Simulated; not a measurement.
**Screening in AlP (F-43m)**

Aim: the electronic dielectric constant of AlP (F-43m) by perturbation theory, a sum over states and the RPA step of G0W0.

Calculated with an electronic-structure code; linear response on PBE, plane waves, PAW.

### Step 1. Set-up

The structure is cubic, space group F-43m (No. 216). Conventional cell: a = 5.473 Å, b = 5.473 Å, c = 5.473 Å, α = 90.00°, β = 90.00°, γ = 90.00°. Nearest to Al lie 4 P at 2.37 Å. P has 4 Al at 2.37 Å nearest. Farther neighbours are not listed.

Coordinates:

```cif
data_structure
_symmetry_space_group_name_H-M 'F-43m'
_symmetry_Int_Tables_number 216
_cell_length_a 5.4730
_cell_length_b 5.4730
_cell_length_c 5.4730
_cell_angle_alpha 90.000
_cell_angle_beta 90.000
_cell_angle_gamma 90.000
_cell_volume 163.93
loop_
_atom_site_label
_atom_site_type_symbol
_atom_site_symmetry_multiplicity
_atom_site_Wyckoff_symbol
_atom_site_fract_x
_atom_site_fract_y
_atom_site_fract_z
_atom_site_occupancy
Al1 Al 4 a 0.00000 0.00000 0.00000 1
P1 P 4 c 0.25000 0.25000 0.25000 1
```

The cell and positions are those that the Materials Project relaxed with its own functionals (PBE, PBE+U or r2SCAN), kept fixed.

### Step 2. Response to a homogeneous field

The response to a uniform field gives ε∞, a yardstick for the screening that GW builds on its mesh.

This step: dielectric response by perturbation theory, PBE, plane waves, PAW; PAW set soft_1.

The input, input.yaml:

```yaml
crystal:
  lattice:
    - [0.0, 2.736483713, 2.736483713]
    - [2.736483713, 0.0, 2.736483713]
    - [2.736483713, 2.736483713, 0.0]
  atoms:
    - { symbol: Al, position: [0.0, 0.0, 0.0] }
    - { symbol: P, position: [0.75, 0.75, 0.75] }
kpoints:
  mp_grid: { grid: [6, 6, 6] }
hamiltonian:
  xc: pbe
  pseudopotentials: { kind: paw, paw: { folder: soft_1 } }
scf:
  occupations: { method: fixed }
dielectric: {}
```

Command:

```bash
> dft run input.yaml --threads 3 --pin off --max-ram 92160MiB --backend cuda --events-out ev --progress --plain --runs-dir out --devices 1 --max-vram 13GiB
```

Numbers of over 12 decimals in the logs are rounded to 6 here.

Output:

```text
GPUs: using 1 of 1 available (devices: 1).
Engine: dft, x86_64-unknown-linux-gnu
Pseudopotentials: kind: paw
Pseudopotential: Al, paw, valence charge 3, recommended cutoff 420 eV (normal), soft_1/Al.paw
Pseudopotential: P, paw, valence charge 5, recommended cutoff 420 eV (normal), soft_1/P.paw
Functional definition: PBE
  parameter kappa = 0.804
  parameter beta = 0.066725
  exchange = pbe_x(kappa = kappa, mu = beta*pi^2/3)
  correlation = pbe_c(beta = beta)
device memory: the entry about to start is reckoned to put 0.8 GiB on a device that reports 46.6 GiB free (of which the cap on the GPU budget leaves the run 13.0 GiB)
GPU FFT provider: cuFFT
GPU libraries: cuBLAS 13.8.2, cuFFT 12.4.0, cuSOLVER 12.3.4
Crystal: 2 atoms, lattice volume = 40.983 Å³
Basis set: ecut = 420 eV, 821 PW (Γ), exchange–correlation on 54×54×54 points (8 copies of the dense FFT grid, shifted against one another)
Bands: 8, of which v1, the nominal top of the filled ones, is band 4 counted from 1 (3 counted from 0)
Symmetry: 24 space group operations
k-points: 46 of 216 (irreducible under 4 space group operations, time reversal used)
Non-local potential: Al, projectors of the file, l = 0: 2, l = 1: 2, l = 2: 1
Non-local potential: P, projectors of the file, l = 0: 2, l = 1: 2, l = 2: 1
PAW form: soft (Blöchl's): semilocal exchange-correlation on the pseudo side does not see the compensation charge
PAW one-centre angular grid: Al, 110 points (default); XC on 64 Gauss nodes
PAW one-centre angular grid: P, 110 points (default); XC on 64 Gauss nodes
Initial density: superposition of atomic densities (chi_scale 0.1, normalization cell, long waves kept (reshape's long-wave potential 0.00 eV rms))
Initial wavefunctions: pseudopotential atomic-orbital guess
GPU buffer pool allocated for 19683 grid points (all kernels)
GPU transforms: local potential and band sums: pruned to the plane-wave sphere, on 25×25×25
Functional: x = pbe(κ = 0.804, μ = 0.219515), c = pbe(β = 0.066725)
SCF iter   1: F=—  HF=-1294.709824 eV  |F-HF|=—  |Δ(HF+E_count)|=         —  Δρ=4.45e-2  dr2=1.06e0  ethr=3.10e-3  ⟨swp⟩=5.2  Hψ=2722  notcnv=0  defer=84
preconditioner: auto → none  [insulator: Δε(μ)=2.162 eV  Ē_g=10.187 eV  n_scr=8 (ndim 8)  ℏωp=16.4 eV  f_vac=0.000  ε∞_Penn≈3.6]
SCF iter   2: F=—  HF=-1294.449137 eV  |F-HF|=—  |Δ(HF+E_count)|=   2.61e-1  Δρ=1.89e-2  dr2=1.03e-1  ethr=3.10e-3  ⟨swp⟩=3.2  Hψ=1059  notcnv=0  defer=81
SCF iter   3: F=—  HF=-1294.434766 eV  |F-HF|=—  |Δ(HF+E_count)|=   1.44e-2  Δρ=6.31e-3  dr2=1.31e-2  ethr=1.28e-3  ⟨swp⟩=1.7  Hψ=419  notcnv=0  defer=80
SCF iter   4: F=—  HF=-1294.433508 eV  |F-HF|=—  |Δ(HF+E_count)|=   1.26e-3  Δρ=4.65e-4  dr2=7.33e-5  ethr=1.63e-4  ⟨swp⟩=2.9  Hψ=577  notcnv=0  defer=84
SCF iter   5: F=—  HF=-1294.433558 eV  |F-HF|=—  |Δ(HF+E_count)|=   5.01e-5  Δρ=8.47e-5  dr2=1.62e-6  ethr=9.16e-7  ⟨swp⟩=2.2  Hψ=605  notcnv=0  defer=83
SCF iter   6: F=—  HF=-1294.433541 eV  |F-HF|=—  |Δ(HF+E_count)|=   1.72e-5  Δρ=8.73e-6  dr2=5.45e-8  ethr=2.03e-8  ⟨swp⟩=2.3  Hψ=548  notcnv=0  defer=38
SCF iter   7: F=—  HF=-1294.433541 eV  |F-HF|=—  |Δ(HF+E_count)|=   1.09e-8  Δρ=1.54e-6  dr2=1.38e-9  ethr=6.81e-10  ⟨swp⟩=2.7  Hψ=546  notcnv=0  defer=39
SCF iter   8: F=-1294.433541 eV  HF=-1294.433541 eV  |F-HF|=9.09e-13  |Δ(HF+E_count)|=  8.07e-11  Δρ=7.19e-8  dr2=1.70e-12  ethr=1.25e-12  ⟨swp⟩=6.4  Hψ=2463  notcnv=0
SCF 1 converged in 8 iterations: F = -1294.433541 eV  dr2 = 1.70e-12
  greatest PAW one-centre occupation: 0.773 electrons in one spin orbital (limit 2), on the P atom at site 1 (counted from 0), in its partial waves of l = 0
the response reads at least the filled bands of the reference SCF and the lowest empty band at each k-point, and that SCF's band table does not vouch for those bands. The notice of the band table in this run's record says why
device memory: the entry about to start is reckoned to put 0.3 GiB on a device that reports 46.6 GiB free (of which the cap on the GPU budget leaves the run 13.0 GiB)
NSCF: frozen V_eff on 1 k-points
device memory: the entry about to start is reckoned to put 0.3 GiB on a device that reports 46.0 GiB free (of which the cap on the GPU budget leaves the run 13.0 GiB)
NSCF: frozen V_eff on 1 k-points
device memory: the entry about to start is reckoned to put 0.1 GiB on a device that reports 46.0 GiB free (of which the cap on the GPU budget leaves the run 13.0 GiB)
device memory: the entry about to start is reckoned to put 0.7 GiB on a device that reports 46.0 GiB free (of which the cap on the GPU budget leaves the run 13.0 GiB)
DFPT response loops at Γ: preconditioner auto → none (the input reference at scf.mixing.eps_inf says where Resta's filter doesn't serve); β = 0.50; Broyden in place of MSR1
── the response to a field inside a basis, on 6×6×6 k-points: an SCF that follows is theirs, and a resumed run solves both again ──
device memory: the entry about to start is reckoned to put 0.1 GiB on a device that reports 42.5 GiB free (of which the cap on the GPU budget leaves the run 13.0 GiB)
GPU FFT provider: cuFFT
GPU libraries: cuBLAS 13.8.2, cuFFT 12.4.0, cuSOLVER 12.3.4
Bands: 5, of which v1, the nominal top of the filled ones, is band 4 counted from 1 (3 counted from 0)
k-points: 28 of 216 (irreducible under 6 space group operations, time reversal used)
Initial density: handed on by an earlier stage of this run
Initial wavefunctions: pseudopotential atomic-orbital guess (no wavefunctions were taken with the density)
GPU buffer pool allocated for 19683 grid points (all kernels)
GPU transforms: band sums: pruned to the plane-wave sphere, on 25×25×25
Eigensolver: Dense (28 Hₖ)
SCF iter   1: F=—  HF=-1294.441583 eV  |F-HF|=—  |Δ(HF+E_count)|=         —  Δρ=2.39e-4  dr2=4.21e-5  ethr=1.00e-1
preconditioner: auto → none  [insulator: Δε(μ)=1.918 eV  Ē_g=7.794 eV  n_scr=8 (ndim 8)  ℏωp=16.4 eV  f_vac=0.000  ε∞_Penn≈5.4]
SCF iter   2: F=—  HF=-1294.441572 eV  |F-HF|=—  |Δ(HF+E_count)|=   1.10e-5  Δρ=7.22e-5  dr2=2.02e-6  ethr=5.26e-7
SCF iter   3: F=—  HF=-1294.441572 eV  |F-HF|=—  |Δ(HF+E_count)|=   2.06e-7  Δρ=2.94e-5  dr2=3.40e-7  ethr=2.52e-8
SCF iter   4: F=-1294.441572 eV  HF=-1294.441572 eV  |F-HF|=3.56e-9  |Δ(HF+E_count)|=   1.28e-7  Δρ=3.16e-6  dr2=2.76e-9  ethr=4.24e-9
SCF 1 converged in 4 iterations: F = -1294.441572 eV  dr2 = 2.76e-9
device memory: the entry about to start is reckoned to put 0.1 GiB on a device that reports 42.5 GiB free (of which the cap on the GPU budget leaves the run 13.0 GiB)
device memory: the entry about to start is reckoned to put 0.3 GiB on a device that reports 42.4 GiB free (of which the cap on the GPU budget leaves the run 13.0 GiB)
DFPT response loops at Γ: mixed as the last ones told, above
SCF converged after 8 iterations
Free energy (F): -1294.433541 eV
Harris-Foulkes:  -1294.433541 eV  (|F-HF|=9.09e-13)
Internal energy: -1294.433541 eV  (E = F + TS)
E sigma→0 (E₀):  -1294.433541 eV
Fermi energy:    4.969031 eV
--- Per-component energies (eV) ---
  E_band       = 4.375853
  E_kinetic    = 92.048812
  E_local      = -78.960387  (includes V_loc(G=0)·N_el)
  E_nonlocal   = 42.565049
  E_hartree    = 25.246095
  E_xc         = -110.883410
  E_vxc        = -90.506162  (∫ρ·V_xc dr)
  E_paw        = -1027.729760  (= ΣΔE_a)
  E_vpaw       = -11.263652  (= ΣTr[D̂ρ^β])
  E_aug_tail   = -0.000002  (compensation charges beyond the density's cutoff)
  E_ewald      = -236.719938
  E_smearing   = -0.000000  (= −TS)
  E_closure    = -0.000000  (closes the sum)
  Σ components = -1294.433541   (vs F -1294.433541, Δ=0.00e0)
--- Band table (eV; the first three rows and the last of 46) ---
  k-point 0: bands = ["-6.4887", "4.9690", "4.9690", "4.9690", "8.2160", "9.5196", "9.5196", "9.5196"]
  k-point 1: bands = ["-6.1884", "3.1054", "4.7290", "4.7290", "8.5647", "9.9497", "9.9497", "10.5931"]
  k-point 2: bands = ["-5.4074", "0.6572", "4.3606", "4.3606", "7.9973", "10.0046", "10.0046", "12.8648"]
  k-point 45: bands = ["-4.3358", "0.0057", "1.8688", "3.0077", "9.0126", "9.9240", "11.8223", "12.5913"]
--- Dielectric response (ions clamped): 3 representative field directions + reference, inside a basis on a mesh of 216 k-points (Σ response iterations 12) ---
  ε∞ (high-frequency dielectric tensor):
        8.089873     0.000000     0.000000
        0.000000     8.089873     0.000000
        0.000000     0.000000     8.089873
  Born effective charges Z* (e; rows j = field, columns β = displacement):
    site 0:
         2.23370    0.00000    0.00000
        -0.00000    2.23370    0.00000
         0.00000    0.00000    2.23370
    site 1:
        -2.23370   -0.00000   -0.00000
         0.00000   -2.23370   -0.00000
        -0.00000   -0.00000   -2.23370
  Z* charge neutrality: 1.536e-3 e pre-enforcement
  solved inside a basis spanned on kpoints, on 6×6×6 k-points, its susceptibility summed on 10×10×10: ε∞ is read to err by 2.6e-2, Z* by 1.1e-2 e (field_mesh: kpoints solves on kpoints); Z* is corrected for what the basis lacks
```

Elapsed: 16 s, on 1 × NVIDIA H100 80GB HBM3 (shared by 6 runs) with 3 threads of AMD EPYC 7R13 (Zen 3), shared host; peak memory 0.95 GiB.

Numbers from this step:

| Item | Value |
| --- | --- |
| stated error of ε∞ | 0.026 |

One over ε∞ averages 0.12, well under the quarter of exact exchange in PBE0, which by this rule of thumb may open the gap too far.

High-frequency dielectric tensor:

```
8.09 0.00 0.00
0.00 8.09 0.00
0.00 0.00 8.09
```

Born effective charge (e), principal values of the symmetric part by kind of site:

```tsv
atom	atoms with these values	low	middle	high	mean
Al1	1	2.23	2.23	2.23	2.23
P2	1	-2.23	-2.23	-2.23	-2.23
```

In full for P2:

```
-2.23  0.00  0.00
 0.00 -2.23  0.00
 0.00  0.00 -2.23
```

### Step 3. Independent-particle spectrum

The independent-particle spectrum shows where the oscillator strength lies, before excitons and local fields.

This step: independent-particle optics on PBE, plane waves, PAW; PAW set soft_1.

input.yaml, the sections that differ from step 2:

```yaml
kpoints:
  mp_grid: { grid: [8, 8, 8] }
scf:
  occupations: { method: fixed }
  n_extra_bands: 28
output:
  optics: { e_range: [0, 25], de: 0.1, sigma: 0.2 }
# crystal, hamiltonian: as in step 2
# dielectric: removed
```

Output:

```text
[...]
GPUs: using 1 of 1 available (devices: 1).
[...]
GPU FFT provider: cuFFT
GPU libraries: cuBLAS 13.8.2, cuFFT 12.4.0, cuSOLVER 12.3.4
Crystal: 2 atoms, lattice volume = 40.983 Å³
Basis set: ecut = 420 eV, 821 PW (Γ)
Bands: 32, of which v1, the nominal top of the filled ones, is band 4 counted from 1 (3 counted from 0)
Symmetry: 24 space group operations
[...]
k-points: 29 of 512 (time reversal used)
[...]
GPU buffer pool allocated for 19683 grid points (all kernels)
[...]
SCF iter   1: F=—  HF=-1294.715100 eV  |F-HF|=—  |Δ(HF+E_count)|=         —  Δρ=4.44e-2  dr2=1.05e0  ethr=3.10e-3  ⟨swp⟩=4.3  Hψ=3704  notcnv=0  defer=713
[...]
SCF iter   9: F=-1294.441095 eV  HF=-1294.441095 eV  |F-HF|=6.82e-13  |Δ(HF+E_count)|=  2.16e-11  Δρ=1.21e-8  dr2=3.26e-14  ethr=1.00e-12  ⟨swp⟩=10.3  Hψ=7696  notcnv=0
SCF 1 converged in 9 iterations: F = -1294.441095 eV  dr2 = 3.26e-14
[...]
Optics k sum: 0 of 29 k-points
Optics k sum: 2 of 29 k-points
[...]
Optics k sum: 29 of 29 k-points
[...]
SCF converged after 9 iterations
Free energy (F): -1294.441095 eV
[...]
Internal energy: -1294.441095 eV  (E = F + TS)
E sigma→0 (E₀):  -1294.441095 eV
Fermi energy:    4.964533 eV
[...]
--- Band table (eV; the first three rows and the last of 29) ---
  k-point 0: bands = [-6.4927, 4.9645, 4.9645, 4.9645, 8.2122, 9.5180, 9.5180, 9.5180, ... 24 higher]
  k-point 1: bands = [-6.3219, 3.7458, 4.8179, 4.8179, 8.6402, 9.7983, 9.7983, 10.0286, ... 24 higher]
  k-point 2: bands = [-5.8416, 1.8078, 4.5263, 4.5263, 8.2678, 10.1025, 10.1025, 11.8550, ... 24 higher]
  k-point 28: bands = [-4.1300, 0.0698, 1.8246, 2.1811, 9.2829, 10.8701, 11.0964, 11.3199, ... 24 higher]
```

The job ended after 9.5 s (1 × NVIDIA H100 80GB HBM3 (shared by 6 runs) with 3 threads; peak memory 0.94 GiB).

Numbers from this step:

```
ε∞ without local fields (xx, yy, zz)                                   : 8.720, 8.720, 8.720
electrons in the f-sum (xx, yy, zz)                                    : 7.169, 7.169, 7.169
bands in the explicit sum (the static value is completed to all bands) : 32
```

The sum gives ε∞ = 8.72 without local fields.

Independent particles, no local fields, Gaussian width 0.2 eV. The ε₂, xx=yy=zz by photon energy; read off at these points:

```tsv
photon energy (eV)	ε₂, xx=yy=zz
2.5	0
3.0	0.00912
3.5	2.42
4.0	17.5
4.5	35.4
5.0	15.7
5.5	16.1
6.0	9.75
6.5	6.93
7.0	5.04
7.5	3.80
8.0	3.08
8.5	2.38
9.0	2.00
9.5	1.50
10.0	1.23
10.5	0.961
11.0	0.700
11.5	0.544
12.0	0.508
12.5	0.445
13.0	0.344
13.5	0.295
14.0	0.259
14.5	0.260
15.0	0.256
15.5	0.228
16.0	0.193
16.5	0.167
17.0	0.141
17.5	0.113
18.0	0.109
18.5	0.0843
19.0	0.0702
19.5	0.0623
20.0	0.0591
20.5	0.0603
21.0	0.0542
21.5	0.0513
22.0	0.0499
22.5	0.0403
23.0	0.0348
23.5	0.0309
24.0	0.0303
24.5	0.0349
25.0	0.0254
```

(Part 1 of 2 ends here.)

[Paths, hosts, dates, memory and timing lines, banners, echoed tables and standing remarks are left out of the program output.]

[Logs are printed without paths, hosts, clocks, repeated set-up lines and the standing remarks that a program may print on its own settings, such as how far it seeks lower states.]

[Runs of the session that timed out or met a known fault of the program may be left out.]

[Cells called generated may have been cut or substituted from an entry of the Crystallography Open Database or the Materials Project.]

[Hosts, paths, dates, database ids (printed as entryN), source tags and the programs' standing remarks are cut or masked in the printed files.]
